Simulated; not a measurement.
## HfTc (Pm-3m): Grüneisen parameters

Aim: how the phonons of HfTc (Pm-3m) shift with volume, and the thermal expansion that follows.

Calculated with an electronic-structure code; DFT PBEsol, scalar-relativistic, plane waves, PAW; PAW set dft+soft_1.

Report form: the programs' logs are mostly left out.

**1. Set-up**

The structure is cubic, space group Pm-3m (No. 221). The conventional cell has a = 3.227 Å, b = 3.227 Å, c = 3.227 Å, α = 90.00°, β = 90.00°, γ = 90.00°. Nearest to Hf lie 8 Tc at 2.79 Å. Tc has 8 Hf at 2.79 Å nearest. Farther neighbours are not listed.

**2. Response at finite wavevector**

The cell comes from relaxations at this level that are not shown. Stability and thermal properties need the whole zone. Linear response on a 4×4×4 q mesh gives force constants as far as a supercell of that size would.

Contents of input.yaml:

```yaml
crystal:
  lattice:
    - [3.2267722513, 0.0, 0.0]
    - [0.0, 3.2267722513, 0.0]
    - [0.0, 0.0, 3.2267722513]
  atoms:
    - { symbol: Hf, position: [0.0, 0.0, 0.0] }
    - { symbol: Tc, position: [0.5, 0.5, 0.5] }
kpoints:
  mp_grid: { grid: [16, 16, 16] }
hamiltonian:
  xc: pbesol
  pseudopotentials: { kind: paw, paw: { Hf: "soft_1/Hf.paw" }, xc_functional: pbe }
scf:
  occupations: { method: methfessel_paxton, width: 0.2 }
output:
  eigenvalues: true
phonons:
  method: dfpt
  qmesh: [4, 4, 4]
  temperatures: { t_max: 1000, t_step: 50 }
  qpath:
    path:
      - [[0.0, 0.0, 0.0], [0.0, 0.5, 0.0], [0.5, 0.5, 0.0], [0.0, 0.0, 0.0], [0.5, 0.5, 0.5], [0.0, 0.5, 0.0]]
      - [[0.5, 0.5, 0.5], [0.5, 0.5, 0.0]]
    npoints: 10
```

Run with:

```console
$ dft run input.yaml --threads 4 --pin off --max-ram 10240MiB --backend cpu --events-out ev --progress --plain --runs-dir out
```

The job ended after 20 min (4 threads of Arm Neoverse V1, shared host; peak memory 5.6 GiB; 78 min of CPU time).

This step gave:

```yaml
volume_per_atom: 16.80 Å³
gap_on_the_k_mesh: 0 eV
sum_rule_residual_before_enforcement: 2.85e-5 eV/Å²
lowest_frequency_on_the_path: 0 cm⁻¹
point_group: m-3m
highest_frequency_on_the_path_or_at_a_solved_wavevector: 205.4 cm⁻¹
mean_frequency: 151.4 cm⁻¹
debye_temperature_second_moment: 291 K
logarithmic_mean_frequency: 144.7 cm⁻¹
highest_optical_mode_at_the_zone_centre_no_lo_to_term: 193.1 cm⁻¹
lowest_optical_zone_centre_mode: 193.1 cm⁻¹
lowest_mode_on_the_q_mesh_acoustic_modes_at_gamma_apart: 53.85 cm⁻¹
zero_point_energy_per_atom: 28.16 meV
heat_capacity_at_300_k: 23.81 J/(mol atoms K)
vibrational_entropy_at_300_k: 34.64 J/(mol atoms K)
```

Frequencies (cm⁻¹) solved at each irreducible wavevector; negative means imaginary. Frequencies by wavevector, by row:

| q in reciprocal lattice units | star | mode 1 | mode 2 | mode 3 | mode 4 | mode 5 | mode 6 |
| --- | --- | --- | --- | --- | --- | --- | --- |
| 0 0 0 | 1 | 0 | 0 | 0 | 193.1 | 193.1 | 193.1 |
| 0 0 0.25 | 6 | 53.9 | 53.9 | 121.2 | 172.3 | 172.3 | 199.3 |
| 0 0 -0.5 | 3 | 90.1 | 90.1 | 139.2 | 139.2 | 179.3 | 205.2 |
| 0 0.25 0.25 | 12 | 79 | 98.2 | 141.9 | 172.1 | 181.1 | 199.9 |
| 0 0.25 -0.5 | 12 | 102.1 | 124.7 | 147.7 | 165.7 | 191.9 | 204.6 |
| 0 -0.5 -0.5 | 3 | 111.2 | 136.4 | 136.4 | 199.8 | 204.2 | 204.2 |
| 0.25 0.25 0.25 | 8 | 108.3 | 108.3 | 142.4 | 180.1 | 183.6 | 183.6 |
| 0.25 0.25 -0.5 | 12 | 129.1 | 130.2 | 146.9 | 164.2 | 191.8 | 196.3 |
| 0.25 -0.5 -0.5 | 6 | 134.1 | 143 | 143 | 179.5 | 192 | 192 |
| -0.5 -0.5 -0.5 | 1 | 159.8 | 159.8 | 159.8 | 165.5 | 165.5 | 165.5 |

Symmetry leaves 10 wavevectors to solve. The lowest mode among them, the acoustic zeros apart, lies at q = (0, 0, 0.25) and is real, 53.9 cm⁻¹.

**3. Relaxing at another volume, volume ratio 0.97**

The volume is scaled by 0.97 and held; symmetry leaves nothing to relax, so this is a single point. The modes can then be followed against volume.

input.yaml, the sections that differ from step 2:

```yaml
crystal:
  lattice:
    - [3.1941763636, 0.0, 0.0]
    - [0.0, 3.1941763636, 0.0]
    - [0.0, 0.0, 3.1941763636]
  atoms:
    - { symbol: Hf, position: [0.0, 0.0, 0.0] }
    - { symbol: Tc, position: [0.5, 0.5, 0.5] }
output:
  forces: true
  stress: true
  eigenvalues: true
  write_density: true
  write_potential: true
  elf: true
  volumetric_format: npy
# kpoints, hamiltonian, scf: as in step 2
# phonons: removed
```

The job ended after 3.4 s (4 threads; peak memory 0.45 GiB).

This step gave:

- pressure: 6.565 GPa
- volume per atom: 16.29 Å³

ELF in the ac plane at fractional y = 0.000, with atoms of Hf within 0.2 Å of it. It is the smooth field of the valence electrons, not physical close to the nuclei.

Values, 16 rows by 16 columns:
```
0.86 0.86 0.84 0.74 0.48 0.19 0.11 0.18 0.25 0.18 0.11 0.19 0.48 0.74 0.84 0.86
0.84 0.84 0.79 0.66 0.39 0.16 0.14 0.24 0.32 0.24 0.14 0.16 0.39 0.66 0.79 0.84
0.76 0.74 0.66 0.48 0.25 0.15 0.20 0.33 0.40 0.33 0.20 0.15 0.25 0.48 0.66 0.74
0.51 0.48 0.39 0.25 0.17 0.19 0.31 0.42 0.46 0.42 0.31 0.19 0.17 0.25 0.39 0.48
0.21 0.19 0.16 0.15 0.19 0.29 0.40 0.46 0.48 0.46 0.40 0.29 0.19 0.15 0.16 0.19
0.10 0.11 0.14 0.20 0.31 0.40 0.45 0.47 0.47 0.47 0.45 0.40 0.31 0.20 0.14 0.11
0.16 0.18 0.24 0.33 0.42 0.46 0.47 0.45 0.44 0.45 0.47 0.46 0.42 0.33 0.24 0.18
0.22 0.25 0.32 0.40 0.46 0.48 0.47 0.44 0.43 0.44 0.47 0.48 0.46 0.40 0.32 0.25
0.16 0.18 0.24 0.33 0.42 0.46 0.47 0.45 0.44 0.45 0.47 0.46 0.42 0.33 0.24 0.18
0.10 0.11 0.14 0.20 0.31 0.40 0.45 0.47 0.47 0.47 0.45 0.40 0.31 0.20 0.14 0.11
0.21 0.19 0.16 0.15 0.19 0.29 0.40 0.46 0.48 0.46 0.40 0.29 0.19 0.15 0.16 0.19
0.51 0.48 0.39 0.25 0.17 0.19 0.31 0.42 0.46 0.42 0.31 0.19 0.17 0.25 0.39 0.48
0.76 0.74 0.66 0.48 0.25 0.15 0.20 0.33 0.40 0.33 0.20 0.15 0.25 0.48 0.66 0.74
0.84 0.84 0.79 0.66 0.39 0.16 0.14 0.24 0.32 0.24 0.14 0.16 0.39 0.66 0.79 0.84
0.86 0.86 0.84 0.74 0.48 0.19 0.11 0.18 0.25 0.18 0.11 0.19 0.48 0.74 0.84 0.86
0.85 0.86 0.84 0.76 0.51 0.21 0.10 0.16 0.22 0.16 0.10 0.21 0.51 0.76 0.84 0.86
```
Columns run along a (3.2 Å), rows up along c (3.2 Å). Atoms in or near the plane, at fractional coordinates: Hf at (0.00, 0.00).

Valence density in the ac plane at fractional y = 0.000, with atoms of Hf within 0.2 Å of it. It is the smooth field of the valence electrons, not physical close to the nuclei.

Ten steps, logarithmic in the rise over the least value, from '_' (0 e/Å³) to '@' (60 e/Å³):
```
@@%%##==::______________::==##%%
####++--..______________..--++##
++==--::..______________..::--==
::::....__________________....::
..______________________________
________________________________
________________________________
________________________________
________________________________
________________________________
..______________________________
::::....__________________....::
++==--::..______________..::--==
####++--..______________..--++##
@@%%##==::______________::==##%%
@@@@##++::..__________..::++##@@
```
Columns run along a (3.2 Å), rows up along c (3.2 Å). Atoms in or near the plane, at fractional coordinates: Hf at (0.00, 0.00).

Electrostatic potential energy in the ac plane at fractional y = 0.000, with atoms of Hf within 0.2 Å of it. With pseudopotentials it is smooth inside the atoms' cores, unlike the true potential.

Values in eV, 16 rows by 16 columns:
```
  3  -1  -9 -12  -4   9  17  20  22  20  17   9  -4 -12  -9  -1
 -7  -9 -12  -9   1  12  18  21  22  21  18  12   1  -9 -12  -9
-12 -12  -9  -2   8  16  20  22  23  22  20  16   8  -2  -9 -12
 -5  -4   1   8  14  19  22  23  23  23  22  19  14   8   1  -4
  8   9  12  16  19  21  23  24  24  24  23  21  19  16  12   9
 16  17  18  20  22  23  23  24  24  24  23  23  22  20  18  17
 20  20  21  22  23  24  24  24  24  24  24  24  23  22  21  20
 21  22  22  23  23  24  24  24  24  24  24  24  23  23  22  22
 20  20  21  22  23  24  24  24  24  24  24  24  23  22  21  20
 16  17  18  20  22  23  23  24  24  24  23  23  22  20  18  17
  8   9  12  16  19  21  23  24  24  24  23  21  19  16  12   9
 -5  -4   1   8  14  19  22  23  23  23  22  19  14   8   1  -4
-12 -12  -9  -2   8  16  20  22  23  22  20  16   8  -2  -9 -12
 -7  -9 -12  -9   1  12  18  21  22  21  18  12   1  -9 -12  -9
  3  -1  -9 -12  -4   9  17  20  22  20  17   9  -4 -12  -9  -1
  8   3  -7 -12  -5   8  16  20  21  20  16   8  -5 -12  -7   3
```
Columns run along a (3.2 Å; values clipped at the 3rd and 97th percentile), rows up along c (3.2 Å). Atoms in or near the plane, at fractional coordinates: Hf at (0.00, 0.00).

**4. Phonons at the other volume, volume ratio 0.97**

The phonons are repeated at this volume on the same k and q meshes.

input.yaml, the sections that differ from step 3:

```yaml
output:
  eigenvalues: true
phonons:
  method: dfpt
  qmesh: [4, 4, 4]
  temperatures: { t_max: 1000, t_step: 50 }
  qpath:
    path:
      - [[0.0, 0.0, 0.0], [0.0, 0.5, 0.0], [0.5, 0.5, 0.0], [0.0, 0.0, 0.0], [0.5, 0.5, 0.5], [0.0, 0.5, 0.0]]
      - [[0.5, 0.5, 0.5], [0.5, 0.5, 0.0]]
    npoints: 10
# crystal, kpoints, hamiltonian, scf: as in step 3
```

It took 19 min on 4 threads; peak memory 5.5 GiB; 75 min of CPU time.

Numbers from this step:

```
sum-rule residual before enforcement                    : 3.98e-5 eV/Å²
highest frequency on the path or at a solved wavevector : 219.7 cm⁻¹
mean frequency                                          : 159.3 cm⁻¹
Debye temperature (second moment)                       : 306 K
logarithmic mean frequency                              : 151.9 cm⁻¹
highest optical mode at the zone centre (no LO-TO term) : 204.2 cm⁻¹
lowest optical zone-centre mode                         : 204.2 cm⁻¹
lowest mode on the q mesh (acoustic modes at Γ apart)   : 57.16 cm⁻¹
zero-point energy per atom                              : 29.62 meV
heat capacity at 300 K                                  : 23.69 J/(mol atoms K)
vibrational entropy at 300 K                            : 33.48 J/(mol atoms K)
```

Frequencies (cm⁻¹) solved at each irreducible wavevector; negative means imaginary. Frequencies by wavevector, by row:

| q in reciprocal lattice units | star | mode 1 | mode 2 | mode 3 | mode 4 | mode 5 | mode 6 |
| --- | --- | --- | --- | --- | --- | --- | --- |
| 0 0 0 | 1 | 0 | 0 | 0 | 204.2 | 204.2 | 204.2 |
| 0 0 0.25 | 6 | 57.2 | 57.2 | 126.7 | 180.9 | 180.9 | 210.8 |
| 0 0 -0.5 | 3 | 96 | 96 | 145.4 | 145.4 | 188.3 | 215.2 |
| 0 0.25 0.25 | 12 | 83.2 | 101.2 | 149.6 | 180.1 | 189.5 | 212.8 |
| 0 0.25 -0.5 | 12 | 107.5 | 129.6 | 153.3 | 171.6 | 204.2 | 216.8 |
| 0 -0.5 -0.5 | 3 | 117 | 140.8 | 140.8 | 206.2 | 218.7 | 218.7 |
| 0.25 0.25 0.25 | 8 | 112.6 | 112.6 | 148.5 | 189.8 | 194.6 | 194.6 |
| 0.25 0.25 -0.5 | 12 | 133.9 | 137.1 | 152.3 | 173.2 | 203.8 | 208.7 |
| 0.25 -0.5 -0.5 | 6 | 141.1 | 148.9 | 148.9 | 188.9 | 204.8 | 204.8 |
| -0.5 -0.5 -0.5 | 1 | 167.6 | 167.6 | 167.6 | 175.6 | 175.6 | 175.6 |

The highest optical mode at the zone centre (no LO-TO term) is 204.2 cm⁻¹, +11.1 cm⁻¹ against the base run.

**5. Relaxing at another volume, volume ratio 1.03**

The volume is scaled by 1.03 and held; symmetry leaves nothing to relax, so this is a single point. The modes can then be followed against volume.

input.yaml, the sections that differ from step 4:

```yaml
crystal:
  lattice:
    - [3.2587225693, 0.0, 0.0]
    - [0.0, 3.2587225693, 0.0]
    - [0.0, 0.0, 3.2587225693]
  atoms:
    - { symbol: Hf, position: [0.0, 0.0, 0.0] }
    - { symbol: Tc, position: [0.5, 0.5, 0.5] }
output:
  forces: true
  stress: true
  eigenvalues: true
  write_density: true
  write_potential: true
  elf: true
  volumetric_format: npy
# kpoints, hamiltonian, scf: as in step 4
# phonons: removed
```

Run time: 3.5 s. Hardware: 4 threads; peak memory 0.45 GiB; 13 s of CPU time.

Numbers from this step:

- pressure: -5.644 GPa
- volume per atom: 17.30 Å³

The run ends at a pressure of -5.64 GPa.

**6. Phonons at the other volume, volume ratio 1.03**

input.yaml, the sections that differ from step 5:

```yaml
output:
  eigenvalues: true
phonons:
  method: dfpt
  qmesh: [4, 4, 4]
  temperatures: { t_max: 1000, t_step: 50 }
  qpath:
    path:
      - [[0.0, 0.0, 0.0], [0.0, 0.5, 0.0], [0.5, 0.5, 0.0], [0.0, 0.0, 0.0], [0.5, 0.5, 0.5], [0.0, 0.5, 0.0]]
      - [[0.5, 0.5, 0.5], [0.5, 0.5, 0.0]]
    npoints: 10
# crystal, kpoints, hamiltonian, scf: as in step 5
```

It took 20 min on 4 threads; peak memory 5.7 GiB.

Numbers from this step:

```
sum-rule residual before enforcement                    : 5.24e-5 eV/Å²
highest frequency on the path or at a solved wavevector : 195.7 cm⁻¹
mean frequency                                          : 143.9 cm⁻¹
Debye temperature (second moment)                       : 276 K
logarithmic mean frequency                              : 137.6 cm⁻¹
highest optical mode at the zone centre (no LO-TO term) : 182.6 cm⁻¹
lowest optical zone-centre mode                         : 182.6 cm⁻¹
lowest mode on the q mesh (acoustic modes at Γ apart)   : 50.65 cm⁻¹
zero-point energy per atom                              : 26.76 meV
heat capacity at 300 K                                  : 23.92 J/(mol atoms K)
vibrational entropy at 300 K                            : 35.83 J/(mol atoms K)
```

The highest optical mode at the zone centre (no LO-TO term) is 182.6 cm⁻¹, -10.5 cm⁻¹ against the base run.

**7. Grüneisen parameters**

The Grüneisen parameter of a mode is minus the logarithmic change of its frequency with volume, −d ln ω / d ln V; weighted by heat capacity it gives the expansion.

This step gave:

* bulk modulus: 203.4 GPa

Phonon branches along the path, in cm⁻¹:

| point | branch 1 | branch 2 | branch 3 | branch 4 | branch 5 | branch 6 |
| --- | --- | --- | --- | --- | --- | --- |
| Γ | 0 | 0 | 0 | 193 | 193 | 193 |
| halfway | 54 | 54 | 121 | 172 | 172 | 199 |
| X | 90 | 90 | 139 | 139 | 179 | 205 |
| halfway | 102 | 125 | 148 | 166 | 192 | 204 |
| M | 111 | 136 | 136 | 200 | 204 | 204 |
| halfway | 79 | 98 | 142 | 172 | 181 | 200 |
| Γ | 0 | 0 | 0 | 193 | 193 | 193 |
| halfway | 108 | 108 | 142 | 180 | 184 | 184 |
| R | 160 | 160 | 160 | 166 | 166 | 166 |
| halfway | 129 | 130 | 147 | 164 | 192 | 196 |
| X | 90 | 90 | 139 | 139 | 179 | 205 |
| jump to R | 160 | 160 | 160 | 166 | 166 | 166 |
| halfway | 134 | 143 | 143 | 180 | 192 | 192 |
| M | 111 | 136 | 136 | 200 | 204 | 204 |

The same for volume x 0.97:

| point | branch 1 | branch 2 | branch 3 | branch 4 | branch 5 | branch 6 |
| --- | --- | --- | --- | --- | --- | --- |
| Γ | 0 | 0 | 0 | 204 | 204 | 204 |
| X | 96 | 96 | 145 | 145 | 188 | 215 |
| M | 117 | 141 | 141 | 206 | 219 | 219 |
| Γ | 0 | 0 | 0 | 204 | 204 | 204 |
| R | 168 | 168 | 168 | 176 | 176 | 176 |
| X | 96 | 96 | 145 | 145 | 188 | 215 |
| R | 168 | 168 | 168 | 176 | 176 | 176 |
| M | 117 | 141 | 141 | 206 | 219 | 219 |

The same for volume x 1.03:

| point | branch 1 | branch 2 | branch 3 | branch 4 | branch 5 | branch 6 |
| --- | --- | --- | --- | --- | --- | --- |
| Γ | 0 | 0 | 0 | 183 | 183 | 183 |
| X | 84 | 84 | 133 | 133 | 170 | 196 |
| M | 106 | 132 | 132 | 190 | 190 | 194 |
| Γ | 0 | 0 | 0 | 183 | 183 | 183 |
| R | 152 | 152 | 152 | 156 | 156 | 156 |
| X | 84 | 84 | 133 | 133 | 170 | 196 |
| R | 152 | 152 | 152 | 156 | 156 | 156 |
| M | 106 | 132 | 132 | 190 | 190 | 194 |

Mode Grueneisen parameter -dln(w)/dln(V), modes matched by rank; at Γ the acoustic branches take the value of a neighbouring point of the path. Mode grüneisen parameters along the path, in :

| point | branch 1 | branch 2 | branch 3 | branch 4 | branch 5 | branch 6 |
| --- | --- | --- | --- | --- | --- | --- |
| Γ | 1.79 | 1.79 | 1.47 | 1.86 | 1.86 | 1.86 |
| halfway | 2.01 | 2.01 | 1.48 | 1.64 | 1.64 | 1.86 |
| X | 2.13 | 2.13 | 1.46 | 1.46 | 1.65 | 1.58 |
| halfway | 1.75 | 1.31 | 1.25 | 1.16 | 2.08 | 1.95 |
| M | 1.68 | 1.05 | 1.05 | 1.37 | 2.35 | 2.04 |
| halfway | 1.73 | 1.00 | 1.76 | 1.52 | 1.53 | 2.10 |
| Γ | 1.78 | 1.00 | 1.73 | 1.86 | 1.86 | 1.86 |
| halfway | 1.29 | 1.29 | 1.42 | 1.76 | 1.97 | 1.97 |
| R | 1.59 | 1.59 | 1.59 | 2.00 | 2.00 | 2.00 |
| halfway | 1.33 | 1.63 | 1.20 | 1.80 | 2.05 | 2.05 |
| X | 2.13 | 2.13 | 1.46 | 1.46 | 1.65 | 1.58 |
| jump to R | 1.59 | 1.59 | 1.59 | 2.00 | 2.00 | 2.00 |
| halfway | 1.73 | 1.34 | 1.34 | 1.72 | 2.20 | 2.20 |
| M | 1.68 | 1.05 | 1.05 | 1.37 | 2.35 | 2.04 |

(dS/dlnV)/C_V. Thermodynamic Grueneisen parameter against temperature:

| temperature (K) | thermodynamic Grueneisen parameter |
| --- | --- |
| 50 | 1.58 |
| 100 | 1.62 |
| 150 | 1.64 |
| 200 | 1.64 |
| 250 | 1.64 |
| 300 | 1.65 |
| 350 | 1.65 |
| 400 | 1.65 |
| 450 | 1.65 |
| 500 | 1.65 |
| 550 | 1.65 |
| 600 | 1.65 |
| 650 | 1.65 |
| 700 | 1.65 |
| 750 | 1.65 |
| 800 | 1.65 |
| 850 | 1.65 |
| 900 | 1.65 |
| 950 | 1.65 |
| 1000 | 1.65 |

Gamma C_V/(B V) at the static volume. Table of volume expansion by temperature:

| temperature (K) | volume expansion (1e-6/K) |
| --- | --- |
| 50 | 5.45 |
| 100 | 13.3 |
| 150 | 16.5 |
| 200 | 17.9 |
| 250 | 18.6 |
| 300 | 19.0 |
| 350 | 19.3 |
| 400 | 19.4 |
| 450 | 19.6 |
| 500 | 19.6 |
| 550 | 19.7 |
| 600 | 19.7 |
| 650 | 19.8 |
| 700 | 19.8 |
| 750 | 19.8 |
| 800 | 19.9 |
| 850 | 19.9 |
| 900 | 19.9 |
| 950 | 19.9 |
| 1000 | 19.9 |

**8. Summary of results**

| Quantity | Value |
| --- | --- |
| bulk modulus | 203 GPa |
| thermodynamic Grüneisen parameter at 300 K | 1.645 |
| volume expansion at 300 K, estimated | 19.04 × 10⁻⁶ K⁻¹ |

In words: By this estimate the volume grows by 19.0 × 10⁻⁶ per kelvin at 300 K. The highest optical mode at Γ goes from 204 to 183 cm⁻¹ as the cell grows, a Grüneisen parameter of 1.87. Mode parameters on the path run from 0.97 to 2.4, with a median of 1.7. Branches are matched by rank, so values near crossings are rough. The expansion is the Grüneisen estimate at the static volume, with the static bulk modulus. With no gap, or one that is small against the smearing, the frequencies hang on the k mesh and the smearing, most of all near Kohn anomalies. The phonon runs are without spin polarisation, although the cell has an odd electron count. Spin-orbit coupling is left out, which can matter for the heavy elements here. The PAW files were made for PBE and serve the other functionals too.

[Logs are printed without paths, hosts, clocks, repeated set-up lines and the standing remarks that a program may print on its own settings, such as how far it seeks lower states.]

[Hosts, paths, dates, database ids (printed as entryN), source tags and the programs' standing remarks are cut or masked in the printed files.]
